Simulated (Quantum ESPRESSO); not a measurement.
# Bands by layer and vacuum level of monolayer Sc2CCl2, part 5 of 9

How far below the vacuum do the levels of monolayer Sc2CCl2 lie, and where along the normal do they sit?

Quantum ESPRESSO 7.5; DFT, PBEsol, plane waves, ultrasoft GBRV pseudopotentials, scalar-relativistic.

So far. Step 2 (The crystal that the slab is cut from): At this level the gap is 0.82 eV on the k-mesh of the self-consistent run, which can miss the band edges.

**6. Projected DOS and spectra (continued)**

The intensity has structure finer than the step of the table below, so its rows give means over 1 eV, whole bins alone (the curve runs from -28.8 to 1.40 eV). Peaks (eV: height): Cl K-beta -3.7: 100.0; Cl K-beta, E along x -2.9: 96.4; Cl K-beta, E along y -2.9: 96.4; Cl K-beta, E along z -3.8: 156; Cl L2,3 -15.1: 99.9.

Shapes are the site's partial DOS without matrix elements, which overweights lines from ligand s bands. Table of intensity by emission energy less the core level's binding energy, zero at the valence-band maximum; means over each step; 7 of 10 lines; values in % of the unpolarised maximum:

```
emission energy less the core level's binding energy (eV)  Cl K-beta  Cl K-beta, E along x  Cl K-beta, E along y  Cl K-beta, E along z  Cl L2,3  Sc L-alpha     C K
                                                      -28      0.225                 0.216                 0.216                 0.244    0.425       0.228   0.353
                                                      -27      0.324                 0.313                 0.313                 0.347    0.599       0.394   0.661
                                                      -26      0.293                 0.287                 0.287                 0.304    0.599       0.323   0.503
                                                      -25      0.207                 0.204                 0.204                 0.213    0.570       0.178   0.224
                                                      -24      0.168                 0.166                 0.166                 0.173    0.640       0.122   0.112
                                                      -23      0.158                 0.156                 0.156                 0.162    0.782       0.106  0.0676
                                                      -22      0.161                 0.159                 0.159                 0.166     1.01       0.108  0.0469
                                                      -21      0.172                 0.170                 0.170                 0.177     1.37       0.122  0.0361
                                                      -20      0.189                 0.186                 0.186                 0.194     1.98       0.151  0.0301
                                                      -19      0.212                 0.209                 0.209                 0.218     3.13       0.205  0.0269
                                                      -18      0.242                 0.238                 0.238                 0.250     5.67       0.318  0.0255
                                                      -17      0.284                 0.276                 0.276                 0.299     13.2       0.626  0.0259
                                                      -16      0.350                 0.334                 0.334                 0.383     45.3        1.83  0.0300
                                                      -15      0.424                 0.400                 0.400                 0.474     88.2        3.74  0.0334
                                                      -14      0.474                 0.460                 0.460                 0.502     33.2        1.69  0.0314
                                                      -13      0.561                 0.554                 0.554                 0.576     10.4       0.696  0.0338
                                                      -12      0.701                 0.696                 0.696                 0.712     4.84       0.518  0.0390
                                                      -11      0.912                 0.907                 0.907                 0.922     2.80       0.589  0.0471
                                                      -10       1.25                  1.24                  1.24                  1.27     1.86        1.00  0.0608
                                                       -9       1.85                  1.83                  1.83                  1.90     1.62        3.45  0.0979
                                                       -8       2.90                  2.94                  2.94                  2.83     1.35        10.2   0.148
                                                       -7       5.12                  5.34                  5.34                  4.70    0.844        3.80   0.170
                                                       -6       13.1                  14.6                  14.6                  10.3    0.749        2.95   0.368
                                                       -5       46.6                  51.2                  51.2                  37.5     1.61        12.7    1.87
                                                       -4       89.4                  70.0                  70.0                   128     5.00        26.0    4.37
                                                       -3       81.5                  89.5                  89.5                  65.8     2.24        23.5    2.79
                                                       -2       34.3                  40.1                  40.1                  22.8    0.527        23.3    19.4
                                                       -1       15.7                  13.4                  13.4                  20.4    0.556        71.1    67.7
                                                        0       7.19                  7.33                  7.33                  6.91    0.325        30.2    25.5
```

The spectra weight each projected shell by its atomic cross section (Dirac–Hartree–Slater) and angular factor, for unpolarised light with the analyser at 45° from the beam. Broadening, on top of any smearing of the DOS itself: a Gaussian of 0.45 eV and a Lorentzian of 0.1 eV plus 0.08 times the binding energy (full widths). Each atom is damped by exp[−depth/(λ cos θ)], θ = 30° from the normal, λ from the universal curve. Curves are cut 10 eV under the photon energy, above any shell that the free atom's threshold puts out of reach, or at the lower edge of the window: 11.2 eV at 21.2 eV, 28.8 eV at 100 eV, 28.8 eV at 1486.7 eV and 28.8 eV at 5950 eV. Dipole terms alone, which is rough above 3 keV; no background, satellites or final-state effects.

How the area divides among the shells (%):

```
shell  21.2 eV  100 eV  1486.7 eV  5950 eV
Cl 3s      0.0     7.4       15.8     32.1
Cl 3p     56.7    28.5       17.2     11.2
Sc 3p      0.0    37.8       63.7     53.7
Sc 3d     24.1    19.2        0.9      0.2
 C 2s      1.2     2.8        1.3      1.2
 C 2p     17.8     3.9        0.2      0.0
```

**7. Bands by layer**

The bands are solved at chosen points on the fixed potential, and their plane-wave coefficients give each state's share by layer.

Input file bands.in:

```
&control
  calculation = 'bands'
  prefix = 'pes'
  outdir = './tmp'
  pseudo_dir = './pp'
  verbosity = 'high'
/
&system
  ibrav = 0
  nat = 5
  ntyp = 3
  ecutwfc = 40.0
  ecutrho = 200.0
  occupations = 'smearing'
  nbnd = 28
  smearing = 'fd'
  degauss = 0.00147
/
&electrons
  conv_thr = 3e-08
  mixing_beta = 0.3
  electron_maxstep = 120
  mixing_mode = 'local-TF'
  diago_full_acc = .true.
/
ATOMIC_SPECIES
Cl 35.4500 cl_pbesol_v1.4.uspp.F.UPF
Sc 44.9559 sc_pbesol_v1.uspp.F.UPF
C 12.0110 c_pbesol_v1.2.uspp.F.UPF
CELL_PARAMETERS angstrom
 3.377942300 0.000000000 0.000000000
 -1.688971150 2.925383840 0.000000000
 0.000000000 0.000000000 20.791038570
ATOMIC_POSITIONS crystal
Cl 0.333333330 0.666666670 0.637960880
Sc 0.666666670 0.333333330 0.558578540
C 0.000000000 0.000000000 0.500000000
Sc 0.333333330 0.666666670 0.441421460
Cl 0.666666670 0.333333330 0.362039120
K_POINTS crystal
48
 0.33333333 0.33333333 0.00000000 1
 0.31666667 0.31666667 0.00000000 1
 0.30000000 0.30000000 0.00000000 1
 0.28333333 0.28333333 0.00000000 1
 0.26666667 0.26666667 0.00000000 1
 0.25000000 0.25000000 0.00000000 1
 ! [... 40 more points ...]
 0.36666667 0.26666667 0.00000000 1
 0.35000000 0.30000000 0.00000000 1
```

The run is started by

```
OMP_NUM_THREADS=1 mpirun -n 4 pw.x -nk 4 -in bands.in > bands.out
```

Log:

```text
[banner, memory and clock lines left out]
Program PWSCF v.7.5 starts

          URL

     Atomic positions and unit cell read from directory:
     ./tmp/pes.save/

     Message from routine setup:
     using ibrav=0 with symmetry is DISCOURAGED, use correct ibrav instead

     G-vector sticks info

     bravais-lattice index     =            0
     lattice parameter (alat)  =       6.3834  a.u.
     unit-cell volume          =    1386.4617 (a.u.)^3
     number of atoms/cell      =            5
     number of atomic types    =            3
     number of electrons       =        40.00
     number of Kohn-Sham states=           28
     kinetic-energy cutoff     =      40.0000  Ry
     charge density cutoff     =     200.0000  Ry
     Exchange-correlation= SLA  PW   PSX  PSC
                           (   1   4  10   8   0   0   0)

     celldm(1)=   6.383386  celldm(2)=   0.000000  celldm(3)=   0.000000
     celldm(4)=   0.000000  celldm(5)=   0.000000  celldm(6)=   0.000000

     crystal axes: (cart. coord. in units of alat)
               a(1) = (   1.000000   0.000000   0.000000 )
               a(2) = (  -0.500000   0.866025   0.000000 )
               a(3) = (   0.000000   0.000000   6.154942 )

     reciprocal axes: (cart. coord. in units 2 pi/alat)
               b(1) = (  1.000000  0.577350 -0.000000 )
               b(2) = (  0.000000  1.154701  0.000000 )
               b(3) = (  0.000000 -0.000000  0.162471 )

     PseudoPot. # 1 for Cl read from file:
     ./pp/cl_pbesol_v1.4.uspp.F.UPF
     Pseudo is Ultrasoft + core correction, Zval =  7.0
     Generated by new atomic code, or converted to UPF format
     Using radial grid of  909 points,  6 beta functions with:
                l(1) =   0
                l(2) =   0
                l(3) =   1
                l(4) =   1
                l(5) =   2
                l(6) =   2
     Q(r) pseudized with  8 coefficients,  rinner =    1.300   1.300   1.300
                                                       1.300   1.300

     PseudoPot. # 2 for Sc read from file:
     ./pp/sc_pbesol_v1.uspp.F.UPF
     Pseudo is Ultrasoft + core correction, Zval = 11.0
     Generated by new atomic code, or converted to UPF format
     Using radial grid of  849 points,  6 beta functions with:
                l(1) =   0
                l(2) =   0
                l(3) =   1
                l(4) =   1
                l(5) =   2
                l(6) =   2
     Q(r) pseudized with  6 coefficients,  rinner =    1.200   1.200   1.200
                                                       1.200   1.200

     PseudoPot. # 3 for C  read from file:
     ./pp/c_pbesol_v1.2.uspp.F.UPF
     Pseudo is Ultrasoft + core correction, Zval =  4.0
     Generated by new atomic code, or converted to UPF format
     Using radial grid of  721 points,  4 beta functions with:
                l(1) =   0
                l(2) =   0
                l(3) =   1
                l(4) =   1
     Q(r) pseudized with  8 coefficients,  rinner =    1.100   1.100   1.100

     atomic species   valence    mass     pseudopotential
     Cl                7.00    35.45000     Cl( 1.00)
     Sc               11.00    44.95590     Sc( 1.00)
     C                 4.00    12.01100     C ( 1.00)

     12 Sym. Ops., with inversion, found

                                    s                        frac. trans.

      isym =  1     identity

 cryst.   s( 1) = (     1          0          0      )
                  (     0          1          0      )
                  (     0          0          1      )

 cart.    s( 1) = (  1.0000000 -0.0000000  0.0000000 )
                  (  0.0000000  1.0000000  0.0000000 )
                  (  0.0000000  0.0000000  1.0000000 )

      isym =  2     180 deg rotation - cart. axis [1,0,0]

 cryst.   s( 2) = (     1          0          0      )
                  (    -1         -1          0      )
                  (     0          0         -1      )

 cart.    s( 2) = (  1.0000000 -0.0000000  0.0000000 )
                  (  0.0000000 -1.0000000  0.0000000 )
                  (  0.0000000  0.0000000 -1.0000000 )

      isym =  3     120 deg rotation - cryst. axis [0,0,1]

 cryst.   s( 3) = (     0          1          0      )
                  (    -1         -1          0      )
                  (     0          0          1      )

 cart.    s( 3) = ( -0.5000000 -0.8660254  0.0000000 )
                  (  0.8660254 -0.5000000  0.0000000 )
                  (  0.0000000  0.0000000  1.0000000 )

      isym =  4     120 deg rotation - cryst. axis [0,0,-1]

 cryst.   s( 4) = (    -1         -1          0      )
                  (     1          0          0      )
                  (     0          0          1      )

 cart.    s( 4) = ( -0.5000000  0.8660254  0.0000000 )
                  ( -0.8660254 -0.5000000  0.0000000 )
                  (  0.0000000  0.0000000  1.0000000 )

      isym =  5     180 deg rotation - cryst. axis [0,1,0]

 cryst.   s( 5) = (    -1         -1          0      )
[...]
cart.    s( 5) = ( -0.5000000 -0.8660254  0.0000000 )
[...]
isym =  6     180 deg rotation - cryst. axis [1,1,0]

 cryst.   s( 6) = (     0          1          0      )
[...]
cart.    s( 6) = ( -0.5000000  0.8660254  0.0000000 )
[...]
isym =  7     inversion

 cryst.   s( 7) = (    -1          0          0      )
[...]
cart.    s( 7) = ( -1.0000000  0.0000000  0.0000000 )
[...]
isym =  8     inv. 180 deg rotation - cart. axis [1,0,0]

 cryst.   s( 8) = (    -1          0          0      )
[...]
cart.    s( 8) = ( -1.0000000  0.0000000  0.0000000 )
[...]
isym =  9     inv. 120 deg rotation - cryst. axis [0,0,1]

 cryst.   s( 9) = (     0         -1          0      )
[...]
cart.    s( 9) = (  0.5000000  0.8660254  0.0000000 )
[...]
isym = 10     inv. 120 deg rotation - cryst. axis [0,0,-1]

 cryst.   s(10) = (     1          1          0      )
[...]
cart.    s(10) = (  0.5000000 -0.8660254  0.0000000 )
[...]
isym = 11     inv. 180 deg rotation - cryst. axis [0,1,0]

 cryst.   s(11) = (     1          1          0      )
                  (     0         -1          0      )
                  (     0          0          1      )

 cart.    s(11) = (  0.5000000  0.8660254  0.0000000 )
                  (  0.8660254 -0.5000000  0.0000000 )
                  (  0.0000000  0.0000000  1.0000000 )

      isym = 12     inv. 180 deg rotation - cryst. axis [1,1,0]

 cryst.   s(12) = (     0         -1          0      )
[...]
k(   10) = (   0.1833333   0.3175426   0.0000000), wk =   0.0416667
        k(   11) = (   0.1666667   0.2886751   0.0000000), wk =   0.0416667
        k(   12) = (   0.1500000   0.2598076   0.0000000), wk =   0.0416667
        k(   13) = (   0.1333333   0.2309401   0.0000000), wk =   0.0416667
        k(   14) = (   0.1166667   0.2020726   0.0000000), wk =   0.0416667
        k(   15) = (   0.1000000   0.1732051   0.0000000), wk =   0.0416667
        k(   16) = (   0.0833333   0.1443376   0.0000000), wk =   0.0416667
[...]
cryst. coord.
[...]
k(   41) = (   0.4666667   0.0666667   0.0000000), wk =   0.0416667
        k(   42) = (   0.4500000   0.1000000   0.0000000), wk =   0.0416667
        k(   43) = (   0.4333333   0.1333333   0.0000000), wk =   0.0416667
        k(   44) = (   0.4166667   0.1666667   0.0000000), wk =   0.0416667
        k(   45) = (   0.4000000   0.2000000   0.0000000), wk =   0.0416667
        k(   46) = (   0.3833333   0.2333333   0.0000000), wk =   0.0416667
        k(   47) = (   0.3666667   0.2666667   0.0000000), wk =   0.0416667
        k(   48) = (   0.3500000   0.3000000   0.0000000), wk =   0.0416667

     Dense  grid:    66315 G-vectors     FFT dimensions: (  30,  30, 180)

     Smooth grid:    47217 G-vectors     FFT dimensions: (  25,  25, 160)

     Dynamical RAM for                 wfc:       2.53 MB

     Dynamical RAM for     wfc (w. buffer):       2.53 MB

     Dynamical RAM for           str. fact:       3.04 MB

     Dynamical RAM for           local pot:       0.00 MB

     Dynamical RAM for          nlocal pot:       7.23 MB

     Dynamical RAM for                qrad:       3.41 MB

     Dynamical RAM for          rho,v,vnew:       6.74 MB

     Dynamical RAM for           G-vectors:       4.15 MB

     Dynamical RAM for          h,s,v(r/c):       0.14 MB

     Dynamical RAM for          <psi|beta>:       0.03 MB

     Dynamical RAM for                 psi:       5.06 MB

     Dynamical RAM for                hpsi:       5.06 MB

     Dynamical RAM for                spsi:       5.06 MB

     Dynamical RAM for      wfcinit/wfcrot:       5.08 MB

     Dynamical RAM for           addusdens:      48.32 MB

     Check: negative core charge=   -0.000002

     The potential is recalculated from file :
     ./tmp/pes.save/charge-density

     negative rho (up, down):  3.084E-02 0.000E+00
     Starting wfcs are   38 randomized atomic wfcs

     Band Structure Calculation
     Davidson diagonalization with overlap

     Computing kpt #:     1  of    12 on this pool

     Computing kpt #:     2  of    12 on this pool

     Computing kpt #:     3  of    12 on this pool

     Computing kpt #:     4  of    12 on this pool

     Computing kpt #:     5  of    12 on this pool

     Computing kpt #:     6  of    12 on this pool

     Computing kpt #:     7  of    12 on this pool

     Computing kpt #:     8  of    12 on this pool

     Computing kpt #:     9  of    12 on this pool

     Computing kpt #:    10  of    12 on this pool

     Computing kpt #:    11  of    12 on this pool

     Computing kpt #:    12  of    12 on this pool

     ethr =  7.50E-11,  avg # of iterations = 54.8

     End of band structure calculation

          k = 0.3333 0.5774 0.0000 (  5922 PWs)   bands (ev):

   -48.0297 -48.0297 -26.9615 -26.9615 -26.9589 -26.8175 -26.7412 -26.7412
   -14.9795 -14.9795  -7.8487  -4.5880  -4.5877  -4.3508  -4.3508  -3.6427
    -3.6427  -1.6588  -1.6588  -0.7201   2.9351   3.3001   3.3001   4.3373
     4.4606   4.4606   5.6456   5.9891

          k = 0.3167 0.5485 0.0000 (  5918 PWs)   bands (ev):

   -48.0316 -48.0281 -26.9743 -26.9632 -26.9439 -26.8153 -26.7478 -26.7346
   -14.9827 -14.9823  -7.8536  -4.6384  -4.6376  -4.2935  -4.2696  -3.6567
    -3.6385  -1.7228  -1.5782  -0.7247   2.8732   3.1153   3.5482   4.3201
     4.3857   4.5591   5.6545   5.9038

          k = 0.3000 0.5196 0.0000 (  5900 PWs)   bands (ev):

   -48.0338 -48.0267 -26.9853 -26.9660 -26.9279 -26.8093 -26.7548 -26.7278
   -14.9924 -14.9917  -7.8696  -4.7103  -4.7096  -4.1681  -4.1328  -3.6827
    -3.6433  -1.7628  -1.4880  -0.7390   2.7774   2.9341   3.8257   4.2993
     4.3052   4.6751   5.6787   5.7926

          k = 0.2833 0.4907 0.0000 (  5890 PWs)   bands (ev):

   -48.0364 -48.0256 -26.9930 -26.9686 -26.9127 -26.8002 -26.7616 -26.7211
   -15.0093 -15.0084  -7.8980  -4.7601  -4.7537  -4.0222  -3.9846  -3.7207
    -3.6562  -1.7775  -1.3904  -0.7627   2.6861   2.7599   4.0805   4.2215
     4.2873   4.7828   5.6447   5.7299

          k = 0.2667 0.4619 0.0000 (  5902 PWs)   bands (ev):

   -48.0395 -48.0248 -26.9972 -26.9695 -26.8988 -26.7891 -26.7676 -26.7150
   -15.0335 -15.0328  -7.9393  -4.7788  -4.7593  -3.8699  -3.8400  -3.7650
    -3.6720  -1.7680  -1.2878  -0.7941   2.5955   2.6068   4.1366   4.2853
     4.2885   4.8626   5.4866   5.7868

          k = 0.2500 0.4330 0.0000 (  5906 PWs)   bands (ev):

   -48.0429 -48.0243 -26.9981 -26.9679 -26.8868 -26.7768 -26.7719 -26.7094
[...]
4.4267   4.8951   5.3070   5.8684

          k = 0.2333 0.4041 0.0000 (  5896 PWs)   bands (ev):

[...]
4.4852   4.8691   5.1153   5.8713

          k = 0.2167 0.3753 0.0000 (  5916 PWs)   bands (ev):

[...]
4.4666   4.7882   4.9214   5.8392

          k = 0.2000 0.3464 0.0000 (  5919 PWs)   bands (ev):

[...]
4.3807   4.6703   4.7380   5.8051

          k = 0.1833 0.3175 0.0000 (  5925 PWs)   bands (ev):

[...]
4.2925   4.5397   4.5762   5.7520

          k = 0.1667 0.2887 0.0000 (  5933 PWs)   bands (ev):

[...]
4.2420   4.4268   4.4361   5.6643

          k = 0.1500 0.2598 0.0000 (  5961 PWs)   bands (ev):

[...]
4.1473   4.3125   4.3539   5.5366

          k = 0.1333 0.2309 0.0000 (  5963 PWs)   bands (ev):

[...]
4.0371   4.2040   4.3016   5.3736

          k = 0.1167 0.2021 0.0000 (  5961 PWs)   bands (ev):

[...]
3.9386   4.1132   4.2509   5.1831

          k = 0.1000 0.1732 0.0000 (  5967 PWs)   bands (ev):

[...]
3.8812   4.0433   4.1972   4.9741

          k = 0.0833 0.1443 0.0000 (  5965 PWs)   bands (ev):

[...]
3.8854   3.9958   4.1412   4.7569

[...]
k = 0.4667 0.3464 0.0000 (  5892 PWs)   bands (ev):

[...]
4.7949   4.7951   4.9567   5.5787

          k = 0.4500 0.3753 0.0000 (  5900 PWs)   bands (ev):

[...]
4.7983   4.8000   4.9733   5.6623

          k = 0.4333 0.4041 0.0000 (  5902 PWs)   bands (ev):

[...]
4.7508   4.7820   5.0634   5.7420

          k = 0.4167 0.4330 0.0000 (  5888 PWs)   bands (ev):

[...]
4.6838   4.7464   5.2062   5.7848

          k = 0.4000 0.4619 0.0000 (  5880 PWs)   bands (ev):

[...]
4.6133   4.7000   5.3809   5.7712

          k = 0.3833 0.4907 0.0000 (  5876 PWs)   bands (ev):

[...]
-15.0005 -14.9989  -7.8804  -4.8871  -4.8204  -3.9595  -3.9281  -3.7025
    -3.6411  -1.8341  -1.3495  -0.7513   2.2280   3.4872   3.8331   4.1483
     4.5461   4.6474   5.5668   5.7270

          k = 0.3667 0.5196 0.0000 (  5890 PWs)   bands (ev):

   -48.0333 -48.0270 -26.9918 -26.9650 -26.9248 -26.8103 -26.7511 -26.7303
   -14.9898 -14.9888  -7.8642  -4.7681  -4.7313  -4.1365  -4.1066  -3.6763
    -3.6398  -1.7868  -1.4692  -0.7353   2.5254   3.3534   3.6640   4.2171
     4.4865   4.5904   5.6837   5.7428

          k = 0.3500 0.5485 0.0000 (  5912 PWs)   bands (ev):

   -48.0314 -48.0282 -26.9763 -26.9620 -26.9434 -26.8154 -26.7470 -26.7352
   -14.9824 -14.9819  -7.8529  -4.6517  -4.6402  -4.2851  -4.2648  -3.6556
    -3.6384  -1.7285  -1.5732  -0.7242   2.8025   3.2503   3.4846   4.2952
     4.4429   4.5286   5.6552   5.8894

     XML data file, pseudopotentials, collected wavefunctions

                                        0.00s GPU  (     789 calls)
```

Wall time 37 s (4 MPI ranks of Intel Xeon Platinum 8259CL at 2.50GHz (Skylake/Cascade Lake), shared host).

(Continued in part 6 of 9.)

[Logs are printed without paths, hosts, clocks, repeated set-up lines and the standing remarks that a program may print on its own settings, such as how far it seeks lower states.]

[Hosts, paths, dates, database ids (printed as entryN), source tags and the programs' standing remarks are cut or masked in the printed files.]

[Maps of the electrostatic potential energy from the unnamed code leave out the sawtooth potential of an applied field or a dipole correction, so their vacuum need not be flat; work functions include it.]
